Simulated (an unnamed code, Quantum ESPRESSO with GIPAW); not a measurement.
# KH2PO4: working out the 17O quadrupolar coupling

A plane-wave PAW calculation (PBEsol, the unnamed code) gives this electric field gradient, in 10²¹ V/m² and Cartesian axes, at one O site of KH2PO4 (atom 9; in a symmetric O-H-O bridge; 5 neighbours; site symmetry 1):

```
      2.2312        5.6026        2.1806
      5.6026        1.2970        5.1385
      2.1806        5.1385       -3.5282
```

17O has spin 5/2, Q = -0.02558 barn and |γ|/2π = 5.7742 MHz/T. The cell is the C222_1 form of a database entry, atoms relaxed, static and at 0 K. The PAW files were made for PBE.

**Task.** Find C_Q, η_Q and ν_Q, and the shift and width of the central transition under fast MAS at 9.4 T and 16.4 T.

1. The tensor is symmetric and traceless. Its eigenvalues, ordered by size, are V_xx = -2.4328, V_yy = -7.0094 and V_zz = 9.4422.

2. η_Q = (V_xx − V_yy)/V_zz = 0.485.

3. C_Q = eQV_zz/h. One unit of 10²¹ V/m² with one barn gives 24.18 MHz, so C_Q = 24.18 × −0.02558 × 9.4422 = -5.840 MHz. A spectrum shows its size, not its sign.

4. ν_Q = 3C_Q/[2I(2I−1)] = 0.876 MHz in size, and P_Q = |C_Q|√(1 + η²/3) = 6.065 MHz.

5. The resonances lie at ν0 = 54.28 and 94.70 MHz, so ν_Q/ν0 is 0.016 at most and second order holds. The centre of gravity moves by δ_Q = −(3/40)(P_Q/ν0)² F × 10⁶ ppm, with F = [I(I+1) − 3/4]/[I²(2I−1)²] = 0.08: -74.9 ppm at 9.4 T and -24.6 ppm at 16.4 T.

6. Summing the second-order term over orientations gives a full width of 174 ppm (9.4 kHz) and 57.1 ppm (5.4 kHz). In ppm both fall as 1/B²: (9.4/16.4)² = 0.329. The spinning rate must pass the static width for this shape to show cleanly.

The run (unnamed code, SCF and fields at the nuclei, PBEsol, KPH2O4, 16 atoms, k-mesh 3×3×4, cutoff 420 eV) took 2.2 s on 4 threads of Arm Neoverse V2, shared host.

[Banner, clock, file and message-heading lines were taken out of the pw.x and gipaw.x logs.]

[Logs are printed without paths, hosts, clocks, repeated set-up lines and the standing remarks that a program may print on its own settings, such as how far it seeks lower states.]

[Hosts, paths, dates, database ids (printed as entryN), source tags and the programs' standing remarks are cut or masked in the printed files.]

[This study's Quantum ESPRESSO runs used a patched development version (8.0dev).]
